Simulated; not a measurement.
## Charge state −1 of V_Cl in SrCl2 (Fm-3m)

Aim: the structure, spin and electronic states of V_Cl in SrCl2 (Fm-3m) with charge −1. The model is a cell of 54 host atoms with 1 Cl taken out.

Calculated with an electronic-structure code; plane-wave PAW DFT, PBEsol; relaxation and single points of a defect supercell at fixed charge in a uniform background.

**1. The starting structure**

The cell holds 53 atoms: 18 Sr and 35 Cl. Cell: a = 9.769 Å, b = 14.653 Å, c = 14.653 Å, α = 60.0°, β = 60.0°, γ = 60.0°. It derives from SrCl2 (space group Fm-3m). Nearest the centre at fractional (0.625, 0.417, 0.417): Sr42 at 2.99 Å, Sr13 at 2.99 Å, Sr48 at 2.99 Å, Sr40 at 2.99 Å, Cl38 at 3.45 Å, Cl5 at 3.45 Å, Cl11 at 3.45 Å, Cl32 at 3.45 Å. The cell carries charge −1.

Screening for the image-charge correction: ε∞ = 3.02, ε0 = 7.80, from a response run on this crystal (DFPT, PBEsol) at that run's own cell.

The cell's shortest repeat is 9.8 Å.

**2. Relaxation, PBEsol**

Each atom starts 0.05 Å or so off its site in a random direction: a symmetric start keeps its symmetry, and would miss off-centre moves and Jahn–Teller distortions. Forces are taken at one point at (¼, ¼, ¼). The cell holds 1 electron more than the neutral one, with a uniform background that keeps it neutral on the whole.

File qm1.relax/input.yaml:

```yaml
crystal:
  lattice:
    - [0.0, 6.90765922, 6.90765922]
    - [10.36148883, 0.0, 10.36148883]
    - [10.36148883, 10.36148883, 0.0]
  atoms:
    - { symbol: Sr, position: [0.0, 0.0, 0.0] }
    - { symbol: Cl, position: [0.375, 0.25, 0.25] }
    - { symbol: Cl, position: [0.125, 0.08333333, 0.08333333] }
    - { symbol: Sr, position: [0.0, 0.0, 0.33333333] }
    - { symbol: Cl, position: [0.375, 0.25, 0.58333333] }
    - { symbol: Cl, position: [0.125, 0.08333333, 0.41666667] }
    - { symbol: Sr, position: [0.0, 0.0, 0.66666667] }
    - { symbol: Cl, position: [0.375, 0.25, 0.91666667] }
    - { symbol: Cl, position: [0.125, 0.08333333, 0.75] }
    - { symbol: Sr, position: [0.0, 0.33333333, 0.0] }
    - { symbol: Cl, position: [0.375, 0.58333333, 0.25] }
    - { symbol: Cl, position: [0.125, 0.41666667, 0.08333333] }
    - { symbol: Sr, position: [0.0, 0.33333333, 0.33333333] }
    - { symbol: Cl, position: [0.375, 0.58333333, 0.58333333] }
    - { symbol: Cl, position: [0.125, 0.41666667, 0.41666667] }
    - { symbol: Sr, position: [0.0, 0.33333333, 0.66666667] }
    - { symbol: Cl, position: [0.375, 0.58333333, 0.91666667] }
    - { symbol: Cl, position: [0.125, 0.41666667, 0.75] }
    - { symbol: Sr, position: [0.0, 0.66666667, 0.0] }
    - { symbol: Cl, position: [0.375, 0.91666667, 0.25] }
    - { symbol: Cl, position: [0.125, 0.75, 0.08333333] }
    - { symbol: Sr, position: [0.0, 0.66666667, 0.33333333] }
    - { symbol: Cl, position: [0.375, 0.91666667, 0.58333333] }
    - { symbol: Cl, position: [0.125, 0.75, 0.41666667] }
    - { symbol: Sr, position: [0.0, 0.66666667, 0.66666667] }
    - { symbol: Cl, position: [0.375, 0.91666667, 0.91666667] }
    - { symbol: Cl, position: [0.125, 0.75, 0.75] }
    - { symbol: Sr, position: [0.5, 0.0, 0.0] }
    - { symbol: Cl, position: [0.875, 0.25, 0.25] }
    - { symbol: Cl, position: [0.625, 0.08333333, 0.08333333] }
    - { symbol: Sr, position: [0.5, 0.0, 0.33333333] }
    - { symbol: Cl, position: [0.875, 0.25, 0.58333333] }
    - { symbol: Cl, position: [0.625, 0.08333333, 0.41666667] }
    - { symbol: Sr, position: [0.5, 0.0, 0.66666667] }
    - { symbol: Cl, position: [0.875, 0.25, 0.91666667] }
    - { symbol: Cl, position: [0.625, 0.08333333, 0.75] }
    - { symbol: Sr, position: [0.5, 0.33333333, 0.0] }
    - { symbol: Cl, position: [0.875, 0.58333333, 0.25] }
    - { symbol: Cl, position: [0.625, 0.41666667, 0.08333333] }
    - { symbol: Sr, position: [0.5, 0.33333333, 0.33333333] }
    - { symbol: Cl, position: [0.875, 0.58333333, 0.58333333] }
    - { symbol: Sr, position: [0.5, 0.33333333, 0.66666667] }
    - { symbol: Cl, position: [0.875, 0.58333333, 0.91666667] }
    - { symbol: Cl, position: [0.625, 0.41666667, 0.75] }
    - { symbol: Sr, position: [0.5, 0.66666667, 0.0] }
    - { symbol: Cl, position: [0.875, 0.91666667, 0.25] }
    - { symbol: Cl, position: [0.625, 0.75, 0.08333333] }
    - { symbol: Sr, position: [0.5, 0.66666667, 0.33333333] }
    - { symbol: Cl, position: [0.875, 0.91666667, 0.58333333] }
    - { symbol: Cl, position: [0.625, 0.75, 0.41666667] }
    - { symbol: Sr, position: [0.5, 0.66666667, 0.66666667] }
    - { symbol: Cl, position: [0.875, 0.91666667, 0.91666667] }
    - { symbol: Cl, position: [0.625, 0.75, 0.75] }
  host:
    repeats: [2, 3, 3]
    atoms:
      - { symbol: Sr, position: [0.0, 0.0, 0.0] }
      - { symbol: Cl, position: [0.75, 0.75, 0.75] }
      - { symbol: Cl, position: [0.25, 0.25, 0.25] }
total_charge: -1
basis:
  ecutwfc: 420
  xc_grid: 2
hamiltonian:
  xc: pbesol
kpoints:
  mp_grid: { grid: [1, 1, 1], shift: [0.25, 0.25, 0.25] }
scf:
  occupations: { method: fixed }
  max_iter: 80
output:
  forces: true
  charged_corrections:
    epsilon: 3.02
    static_epsilon: 7.8
    defect_position: [0.625, 0.416667, 0.416667]
relax:
  f_tol: 0.02
  max_steps: 80
  random_displacement: { amplitude: 0.05, seed: 419 }
checkpoint:
  write: "../qm1.relax.run"
  compress: false
  write_wavefunctions: true
  write_every: 100000
```

The run is started by

```console
dft run input.yaml --threads 4 --pin off --max-ram 7536MiB --backend cpu --events-out ev --progress --plain --runs-dir out
```

Numbers of over 12 decimals in the logs are rounded to 6 here.

Output:

```text
[... repeated set-up lines and file paths are left out, and long positions are rounded to six places ...]
Engine: dft, aarch64-unknown-linux-gnu
Pseudopotentials: kind: paw
Pseudopotential: Sr, paw, valence charge 10, recommended cutoff 420 eV (normal), Sr.paw
Pseudopotential: Cl, paw, valence charge 7, recommended cutoff 420 eV (normal), Cl.paw
Functional definition: PBEsol
  exchange = pbesol_x
  correlation = pbesol_c
Crystal: 53 atoms, lattice volume = 1483.219 Å³
Basis set: ecut = 420 eV, 29085 PW (Γ), exchange–correlation on 144×200×200 points (8 copies of the dense FFT grid, shifted against one another)
Bands: 266, of which v1, the nominal top of the filled ones, is band 213 counted from 1 (212 counted from 0)
Symmetry: 1 space group operations
k-points: 1
Non-local potential: Sr, projectors of the file, l = 0: 3, l = 1: 2, l = 2: 2
Non-local potential: Cl, projectors of the file, l = 0: 2, l = 1: 2, l = 2: 2
PAW form: soft (Blöchl's): semilocal exchange-correlation on the pseudo side does not see the compensation charge
PAW frozen core: Sr, regenerated for the run's functional, and the local potential with it (the file was generated under x = pbe(κ = 0.804, μ = 0.219515), c = pbe(β = 0.066725))
PAW frozen core: Cl, regenerated for the run's functional, and the local potential with it (the file was generated under x = pbe(κ = 0.804, μ = 0.219515), c = pbe(β = 0.066725))
PAW one-centre angular grid: Sr, 110 points (default); XC on 64 Gauss nodes
PAW one-centre angular grid: Cl, 110 points (default); XC on 64 Gauss nodes
Initial density: superposition of atomic densities (neutral atoms scaled as one to the charged cell's electrons: chi_scale 0, normalization atom), corrected by the library's trained network
Initial wavefunctions: pseudopotential atomic-orbital guess
Functional: x = pbesol(κ = 0.804, μ = 0.123457), c = pbesol(β = 0.046)
SCF iter   1: F=—  HF=-100112.723730 eV  |F-HF|=—  |Δ(HF+E_count)|=         —  Δρ=8.03e-3  dr2=5.83e0  ethr=1.77e-3  ⟨swp⟩=8.0  Hψ=1143  notcnv=0  defer=50
preconditioner: auto → Resta (q_TF=auto, 2.216 Å⁻¹)  ε∞=2.8  [insulator: Δε(μ)=1.754 eV  Ē_g=14.083 eV  n_scr=280 (ndim 8)  ℏωp=19.0 eV  f_vac=0.085  ε∞_Penn≈2.8]
SCF iter   2: F=—  HF=-100111.422894 eV  |F-HF|=—  |Δ(HF+E_count)|=    1.30e0  Δρ=3.98e-3  dr2=1.29e0  ethr=1.37e-3  ⟨swp⟩=6.0  Hψ=471  notcnv=0  defer=50
SCF iter   3: F=—  HF=-100111.118930 eV  |F-HF|=—  |Δ(HF+E_count)|=   3.04e-1  Δρ=1.25e-3  dr2=8.74e-2  ethr=3.03e-4  ⟨swp⟩=5.0  Hψ=461  notcnv=0  defer=51
SCF iter   4: F=—  HF=-100111.120227 eV  |F-HF|=—  |Δ(HF+E_count)|=   1.30e-3  Δρ=6.04e-4  dr2=2.23e-2  ethr=2.05e-5  ⟨swp⟩=6.0  Hψ=444  notcnv=0  defer=51
SCF iter   5: F=—  HF=-100111.121084 eV  |F-HF|=—  |Δ(HF+E_count)|=   8.58e-4  Δρ=2.41e-4  dr2=2.20e-3  ethr=5.24e-6  ⟨swp⟩=4.0  Hψ=264  notcnv=0  defer=51
SCF iter   6: F=—  HF=-100111.122382 eV  |F-HF|=—  |Δ(HF+E_count)|=   1.30e-3  Δρ=9.45e-5  dr2=5.30e-4  ethr=5.15e-7  ⟨swp⟩=3.0  Hψ=375  notcnv=0  defer=51
SCF iter   7: F=—  HF=-100111.122638 eV  |F-HF|=—  |Δ(HF+E_count)|=   2.57e-4  Δρ=2.66e-5  dr2=2.76e-5  ethr=1.25e-7  ⟨swp⟩=3.0  Hψ=378  notcnv=0  defer=51
SCF iter   8: F=-100111.122672 eV  HF=-100111.122671 eV  |F-HF|=9.07e-7  |Δ(HF+E_count)|=   3.31e-5  Δρ=6.54e-6  dr2=1.54e-6  ethr=2.35e-9  ⟨swp⟩=8.0  Hψ=895  notcnv=0
SCF 1 converged in 8 iterations: F = -100111.122672 eV  dr2 = 1.54e-6
  greatest PAW one-centre occupation: 0.987 electrons in one spin orbital (limit 2), on the Sr atom at site 39 (counted from 0), in its partial waves of l = 0
relax step   1: F+E_penalty+E_count = -100111.12267241 eV  Δ(F+E_penalty+E_count) = +0.000e0 eV  max|allowed force component| = 4.411e-1 eV/Å  Δτ_max = 0.0000 Å  (8 SCF iters, dr2 threshold 1.00e-5 eV, accepted)
[... the SCF cycles and remarks between the steps are left out from here to the last step ...]
relax step   2: F+E_penalty+E_count = -100111.51275734 eV  Δ(F+E_penalty+E_count) = -3.901e-1 eV  max|allowed force component| = 1.942e-1 eV/Å  Δτ_max = 0.1943 Å  (6 SCF iters, dr2 threshold 1.22e-5 eV, accepted)
relax step   3: F+E_penalty+E_count = -100111.54696488 eV  Δ(F+E_penalty+E_count) = -3.421e-2 eV  max|allowed force component| = 1.062e-1 eV/Å  Δτ_max = 0.1491 Å  (6 SCF iters, dr2 threshold 2.36e-6 eV, accepted)
relax step   4: F+E_penalty+E_count = -100111.56791199 eV  Δ(F+E_penalty+E_count) = -2.095e-2 eV  max|allowed force component| = 1.377e-2 eV/Å  Δτ_max = 0.0761 Å  (6 SCF iters, dr2 threshold 2.18e-6 eV, accepted)
iter 1 solved again at ethr=6.17e-11 eV; its pass at ethr=3.10e-3 eV (dr2=2.63e-7 eV) is discarded
SCF iter   1: F=—  HF=-100111.567890 eV  |F-HF|=—  |Δ(HF+E_count)|=         —  Δρ=2.96e-6  dr2=2.63e-7  ethr=6.17e-11  ⟨swp⟩=1.0  Hψ=647  notcnv=0  defer=50
SCF iter   2: F=-100111.567912 eV  HF=-100111.567912 eV  |F-HF|=1.61e-7  |Δ(HF+E_count)|=   2.18e-5  Δρ=1.62e-6  dr2=9.56e-8  ethr=2.35e-11  ⟨swp⟩=3.0  Hψ=902  notcnv=0
SCF 5 converged in 2 iterations: F = -100111.567912 eV  dr2 = 9.56e-8
relax step   5: F+E_penalty+E_count = -100111.56791207 eV  Δ(F+E_penalty+E_count) = -7.570e-8 eV  max|allowed force component| = 1.375e-2 eV/Å  Δτ_max = 0.0000 Å  (2 SCF iters, accepted)
NSCF: frozen V_eff on 1 k-points
the band table was solved once a step of the walk had ended and its energy, with any forces and stress, was formed, with the checks that follow a solve (1397 applications of the Hamiltonian). They found nothing against the state; [...]
SCF converged after 2 iterations
Free energy (F): -100111.567912 eV
Harris-Foulkes:  -100111.567912 eV  (|F-HF|=1.61e-7)
Internal energy: -100111.567912 eV  (E = F + TS)
E sigma→0 (E₀):  -100111.567912 eV
Fermi energy:    7.583984 eV
--- Per-component energies (eV) ---
  E_band       = -2597.590675
  E_kinetic    = 10069.268439
  E_local      = -21048.823311  (includes V_loc(G=0)·N_el)
  E_nonlocal   = 4674.415562
  E_hartree    = 5776.736169
  E_xc         = -6824.059735
  E_vxc        = -7188.394153  (∫ρ·V_xc dr)
  E_paw        = -70065.897316  (= ΣΔE_a)
  E_vpaw       = -657.533088  (= ΣTr[D̂ρ^β])
  E_aug_tail   = 0.003278  (compensation charges beyond the density's cutoff)
  E_ewald      = -22698.374375
  E_core_change = 5.163377  (= ΣΔE_core)
  E_smearing   = -0.000000  (= −TS)
  E_closure    = -0.000000  (closes the sum)
  E_deformation_potential = -11.725402  (in the stress; not in F)
  Σ components = -100111.567912   (vs F -100111.567912, Δ=0.00e0)
--- Forces (eV/Å), atoms counted from 1 ---
  atom   1  Sr    -0.00890886     0.00219495     0.00172476
  atom   2  Cl    -0.01139043     0.00200938     0.00293406
  [... 2 atoms left out ...]
  atom   5  Cl     0.00456200    -0.00203571    -0.00903375
  [... 5 atoms left out ...]
  atom  11  Cl     0.00031962    -0.00751019    -0.00146694
  [... 1 atom left out ...]
  atom  13  Sr    -0.00231951     0.00367835     0.00472770
  atom  14  Cl    -0.00068381     0.00315593    -0.00271416
  [... 14 atoms left out ...]
  atom  29  Cl    -0.01375379     0.00314716     0.00577572
  [... 2 atoms left out ...]
  atom  32  Cl     0.00488867     0.00839783     0.00148010
  [... 5 atoms left out ...]
  atom  38  Cl    -0.00004963     0.00299829     0.00696035
  [... 1 atom left out ...]
  atom  40  Sr    -0.00200014    -0.01154763    -0.00662901
  [... 1 atom left out ...]
  atom  42  Sr     0.00734553    -0.00241060     0.00696104
  [... 5 atoms left out ...]
  atom  48  Sr     0.00741971     0.00287978    -0.00794053
  [... 5 atoms left out ...]
  max |Σ_I F_I| component: 3.31e-5 eV/Å
--- Charged-cell corrections in eV (Makov–Payne, q = -1.000 e, ε = 7.800) ---
  F (periodic)     = -100111.567912  (uncorrected; the corrections below are reported, never added to it)
  E_corr1          = +0.226979  (monopole, q²α_M/2εL)
  F Makov-Payne    = -100111.340933  (F + E_corr1; no measured alignment; for a localised charge, not one spread in a band: unchecked)
  no potential alignment in this run, which stands beside a crystal: run the host's input off dft write-host-input, and read the two finished runs by dft place-levels (neither reads a slab, a wire or a sheet, whose cell leaves a vacuum)
--- Band table (eV) ---
  k-point 0: bands = ["-29.5605", "-29.5441", "-29.5417", "-29.5402", [... 258 left out ...] "10.4741", "10.4923", "10.5257", "10.5475"]
--- Relaxed structure (5 steps of the walk, 5 accepted, 0 SCFs on fresh bases) ---
  F+E_penalty+E_count = -100111.56791207 eV   max|allowed force component| = 1.375e-2 eV/Å
  atoms:
    - { symbol: Sr, position: [5.362448891756496e-6, 0.000164, -0.000354] }
    - { symbol: Cl, position: [0.372681, 0.251305, 0.250789] }
    [... 2 atoms left out ...]
    - { symbol: Cl, position: [0.371277, 0.247015, 0.585362] }
    [... 5 atoms left out ...]
    - { symbol: Cl, position: [0.371367, 0.585841, 0.246514] }
    [... 1 atom left out ...]
    - { symbol: Sr, position: [-0.022803, 0.338945, 0.338446] }
    - { symbol: Cl, position: [0.371101, 0.586444, 0.585655] }
    [... 14 atoms left out ...]
    - { symbol: Cl, position: [0.880286, 0.247643, 0.247094] }
    [... 2 atoms left out ...]
    - { symbol: Cl, position: [0.879452, 0.247471, 0.585626] }
    [... 5 atoms left out ...]
    - { symbol: Cl, position: [0.879580, 0.586185, 0.246875] }
    [... 1 atom left out ...]
    - { symbol: Sr, position: [0.507489, 0.338548, 0.338161] }
    [... 1 atom left out ...]
    - { symbol: Sr, position: [0.510084, 0.339313, 0.647364] }
    [... 5 atoms left out ...]
    - { symbol: Sr, position: [0.510282, 0.648123, 0.338640] }
    [... 5 atoms left out ...]
```

Elapsed: 86 s, on 4 threads of Arm Neoverse V1, shared host; peak memory 2.4 GiB.

The steps of the relaxation:

```csv
step,energy less that of the first step (eV),largest force component (eV/Å)
1,0.0000,0.4411
2,-0.3901,0.1942
3,-0.4243,0.1062
4,-0.4452,0.0138
5,-0.4452,0.0138
```

The atoms that moved most (Å, from the sites as typed, ahead of the random displacement, the mean shift of all atoms taken out):

```csv
atom,dx,dy,dz,length
Sr42,-0.136,-0.128,0.129,0.226
Sr48,-0.135,0.129,-0.124,0.224
Sr13,0.114,-0.102,-0.102,0.184
Sr40,0.107,0.104,0.103,0.181
Cl5,-0.007,-0.002,-0.060,0.060
Cl11,-0.008,-0.059,-0.002,0.059
Cl14,0.059,0.000,0.002,0.059
Cl38,0.000,0.002,0.058,0.058
```

The largest force component ends at 0.0138 eV/Å, within the tolerance of 0.02 eV/Å. The energy fell by 0.45 eV, counted from the randomly displaced start.

Neighbours of the ideal centre at the end:

```csv
atom,distance (Å)
Sr42,2.760
Sr48,2.769
Sr13,2.809
Sr40,2.811
Cl32,3.508
Cl29,3.508
Cl14,3.510
Cl5,3.510
Cl38,3.515
Cl11,3.515
```

[end of part 1 of 2]

[Logs are printed without paths, hosts, clocks, repeated set-up lines and the standing remarks that a program may print on its own settings, such as how far it seeks lower states.]

[Hosts, paths, dates, database ids (printed as entryN), source tags and the programs' standing remarks are cut or masked in the printed files.]

[A defect's name tells the site on which it was built; relaxed atoms can leave that site.]

[For some hosts the program warned that the k-mesh of the response run may be too coarse for force constants and the static dielectric constant; such warnings are not shown here.]
